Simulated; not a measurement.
# Effective band structure of Li2ZrN2 with O on a N site, part 3 of 3

How much of the parent's band structure survives the defect in Li2ZrN2 with O on a N site?

DFT, PBEsol, plane-wave PAW, default files, scalar-relativistic.

So far. Step 2 (The host crystal): The largest force, 0.16 eV/Å, shows that the atoms would still move at this level, mesh and basis. At -2.8 GPa the cell is away from the equilibrium volume of this level: left free, it would shrink.

## (4) Unfolding onto the small cell (continued)

The intensity has structure finer than the step of the table below, so its rows give means over 1 eV, whole bins alone (the curve runs from -30.0 to 1.43 eV). Peaks (eV: height): Zr L-beta2 -14.3: 25.9, -4.7: 100.0; N K -4.4: 100.0; N K, E along x -4.4: 102; N K, E along y -4.4: 102; N K, E along z -4.3: 97.4.

Shapes are the site's partial DOS without matrix elements, which overweights lines from ligand s bands. Table of intensity by emission energy less the core level's binding energy, zero at the Fermi level; means over each step; 7 of 9 lines; values in % of the unpolarised maximum:

```csv
emission energy less the core level's binding energy (eV),Zr L-beta2,N K,"N K, E along x","N K, E along y","N K, E along z",O K,"O K, E along x"
-29,1.01,0.277,0.199,0.199,0.433,0.110,0.0824
-28,1.79,2.49,2.53,2.53,2.42,0.661,0.668
-27,1.34,0.966,1.23,1.23,0.437,0.181,0.217
-26,0.756,0.0454,0.0521,0.0520,0.0320,0.0189,0.0199
-25,0.623,0.0226,0.0239,0.0239,0.0201,0.0142,0.0144
-24,0.642,0.0190,0.0196,0.0196,0.0179,0.0140,0.0141
-23,0.740,0.0185,0.0188,0.0188,0.0180,0.0149,0.0149
-22,0.945,0.0193,0.0195,0.0195,0.0190,0.0163,0.0163
-21,1.46,0.0209,0.0210,0.0210,0.0208,0.0183,0.0182
-20,2.65,0.0268,0.0262,0.0263,0.0279,0.0211,0.0208
-19,2.84,0.0287,0.0283,0.0283,0.0295,0.0242,0.0239
-18,2.49,0.0296,0.0296,0.0296,0.0296,0.0280,0.0279
-17,3.43,0.0343,0.0342,0.0342,0.0344,0.0333,0.0332
-16,6.97,0.0429,0.0415,0.0415,0.0456,0.0415,0.0410
-15,17.8,0.107,0.0941,0.0942,0.134,0.0788,0.0765
-14,23.6,0.142,0.151,0.151,0.123,0.0992,0.101
-13,12.0,0.0827,0.0840,0.0841,0.0800,0.0847,0.0849
-12,5.90,0.0923,0.0923,0.0923,0.0923,0.111,0.111
-11,4.71,0.122,0.122,0.122,0.123,0.162,0.161
-10,5.29,0.173,0.172,0.172,0.173,0.259,0.258
-9,7.52,0.266,0.266,0.266,0.267,0.491,0.490
-8,13.7,0.520,0.521,0.520,0.520,1.57,1.57
-7,31.7,4.47,4.56,4.54,4.31,33.0,32.9
-6,63.3,22.9,22.4,22.4,23.9,76.0,76.2
-5,93.9,73.8,73.7,73.7,74.0,26.2,26.1
-4,84.9,88.5,88.9,88.8,87.9,14.5,14.9
-3,48.2,75.8,77.4,77.5,72.7,8.79,8.27
-2,23.7,24.3,23.4,23.5,26.0,1.74,1.59
-1,16.1,1.71,1.54,1.54,2.02,0.375,0.312
0,15.3,1.76,0.953,0.957,3.17,0.484,0.280
```

Sums over each group's atoms; left-over states aren't shared out by site. Site centres, by row:

```csv
group,element,shell,occupied states,centre of occupied part (eV),centre up to the window's top (eV)
Zr,Zr,5s,1.854,-10.53,-8.263
Zr,Zr,4p,23.05,-27.77,-27.77
Zr,Zr,4d,10.77,-6.132,-0.8614
N,N,2s,11.02,-14.01,-12.7
N,N,2p,30.84,-4.303,-3.503
O,O,2s,1.757,-19.31,-17.34
O,O,2p,5.119,-5.811,-5.265
Li,Li,2s,2.693,-9.598,-4.033
```

Table of broadened DOS, unweighted empty DOS by E, zero at the Fermi level; read off at these points:

E (eV), broadened DOS, unweighted empty DOS (states/eV/cell) and a bar:
```
    -0.93        0.0 
    -0.82        0.0 
    -0.72        0.0 
    -0.53        0.0 
    -0.42        0.1 
    -0.33        0.2 
    -0.23        0.4 #
    -0.03        1.6 ####
     0.07        2.5 #######
     0.17        3.6 #########
     0.28        4.7 ############
     0.38        5.5 ##############
     0.57        5.7 ###############
     0.68        5.5 ##############
     0.78        5.4 ##############
     0.88        5.5 ##############
     0.97        5.9 ###############
     1.18        6.7 #################
     1.27        6.7 #################
     1.38        6.5 #################
     1.48        6.1 ################
     1.68        5.4 ##############
     1.77        5.4 ##############
     1.88        5.6 ##############
     1.98        6.1 ################
     2.08        6.9 ##################
     2.27        8.5 ######################
     2.38        8.7 #######################
     2.48        8.5 ######################
     2.58        7.9 ####################
     2.67        7.2 ###################
     2.88        7.3 ###################
     2.98        8.4 ######################
     3.08        9.8 #########################
     3.17       11.1 #############################
     3.27       11.6 ##############################
     3.38       11.4 #############################
     3.48       10.4 ###########################
     3.58        9.3 ########################
```

Recipe: projected DOS times atomic cross section and asymmetry factor (linear light, 0° from the polarisation), occupied states only, Fermi edge at 77 K, a Lorentzian width of 0.05 eV growing by 0 eV per eV of binding energy, and a resolution of 0.2 eV. Curves are cut 10 eV under the photon energy, above any shell that the free atom's threshold puts out of reach, or at the lower edge of the window: 11.2 eV at 21.2 eV, 30 eV at 40.8 eV, 30 eV at 1486.7 eV, 30 eV at 5414.7 eV and 30 eV at 9251.7 eV. A star in tables and legends marks shells that hold the states left over by the projection (1.0 % of the filled ones), a stand-in for orbitals that the files don't project on. Matrix elements of the solid and inelastic losses aren't modelled, nor non-dipole terms, which matter above 3 keV.

How the area divides among the shells (%):

```csv
shell,21.2 eV,40.8 eV,1486.7 eV,5414.7 eV,9251.7 eV
N 2s,0.0,7.6,10.3,6.9,6.7
N 2p,65.5,43.6,0.7,0.1,0.1
O 2s,0.0,0.9,2.7,2.0,2.0
O 2p,8.3,8.4,0.3,0.0,0.0
Zr 5s,0.0,0.1,0.7,1.5,2.4
Zr 4p,0.0,30.5,78.1,87.3,87.5
Zr 4d,25.2,8.5,7.2,2.0,1.1
```

Cross sections used, in Mb an electron:

```csv
shell,21.2 eV,40.8 eV,1486.7 eV,5414.7 eV,9251.7 eV
N 2s,-,0.52,5.8e-4,1.4e-5,2.6e-6
N 2p,3.1,1.3,2.8e-5,1.8e-7,2.1e-8
O 2s,-,0.40,9.4e-4,2.4e-5,4.8e-6
O 2p,2.7,1.6,6.3e-5,4.6e-7,5.3e-8
Zr 5s,0.033,0.038,2.2e-4,1.8e-5,5.6e-6
Zr 4p,-,1.0,0.0024,1.1e-4,2.3e-5
Zr 4d,5.5,0.79,5.6e-4,6.9e-6,8.7e-7
```

The largest force component on a free atom is 0.011 eV/Å, so the atoms are at rest for these settings too. The starting moments died away, so the state found is non-magnetic, though the electron count is odd, and a semilocal functional can miss a localised moment. At the Fermi level the DOS is 3.27 states/eV a cell, and on the broadened curves Zr 4d holds 67 % of the total there.

## (5) Summary of results

| Item | Value |
| --- | --- |
| least gap of the main run, on its meshes and path | under 0.05 eV or none |
| weight of the stored levels near the edges (6 eV each way at most) held by levels of under half a state | 43 %, in 22.7 levels a point |
| strongest listed peak within 13 eV of the zero, at 1486.7 eV | 4.4 eV binding, mostly Zr 4d |
| strongest listed peak within 13 eV of the zero, at 21.2 eV | 4.4 eV binding, mostly N 2p |
| Zr 4d centre of the filled part | -6.13 eV (2.7 states an atom) |

**Reading.** In Li2ZrN2 with O on a N site, 28 % of the unfolded weight of the stored levels near the edges (6 eV each way at most) lies in levels of weight 0.8 or more, which follow one band of the small cell, and 43 % in levels under 0.5 (counting the strongest levels, 40 or so a point); close or degenerate levels can share a band's weight without a visible splitting, and the cell has no clear gap on its mesh. At 21.2 eV the valence spectrum has its highest listed peaks within 10.8 eV at 2.9 eV (N 2p), 3.5 eV (N 2p), 4.4 eV (N 2p), 5.3 eV (N 2p) and 6.3 eV (O 2p). At 1486.7 eV the valence spectrum has its highest listed peaks within 13 eV at 0.1 eV (Zr 4d), 3.5 eV (Zr 4d), 4.4 eV (Zr 4d), 5.3 eV (Zr 4d) and 6.3 eV (Zr 4d), and the deeper Zr 4p line at 27.7 eV is higher still (without the spin–orbit splitting that a measurement shows). The shell named is the one with most of the intensity, cross sections included, not always the one with most states there. The structure comes from a computed Materials Project entry, not from a measurement. Point labels of the unfolded spectra are those of the small cell's ideal zone; band tables of other cells use their own zones, and a strained cell shifts the points a little. One cell of 20 atoms and one direction of each star were sampled; over many such cells the split levels would merge into broadened bands.

Wall times of the underlying runs (cutoff 420 eV), all on 4 threads of Intel Xeon at 2.60GHz (Ice Lake), shared host:

| run | level | formula | atoms | k-mesh | wall time |
| --- | --- | --- | --- | --- | --- |
| SCF | PBEsol | Li2ZrN2 | 5 | 12×12×4 | 2.2 s |
| relaxation of atoms | PBEsol, spin-polarised | Li8Zr4N7O | 20 | 4×4×4 | 80 s |
| SCF, states at listed k-points and DOS | PBEsol, spin-polarised | Li8Zr4N7O | 20 | 4×4×4 | 48 s |

[Logs are printed without paths, hosts, clocks, repeated set-up lines and the standing remarks that a program may print on its own settings, such as how far it seeks lower states.]

[Hosts, paths, dates, database ids (printed as entryN), source tags and the programs' standing remarks are cut or masked in the printed files.]

[Maps of the electrostatic potential energy from the program leave out the sawtooth potential of an applied field or a dipole correction, so their vacuum need not be flat; work functions include it.]
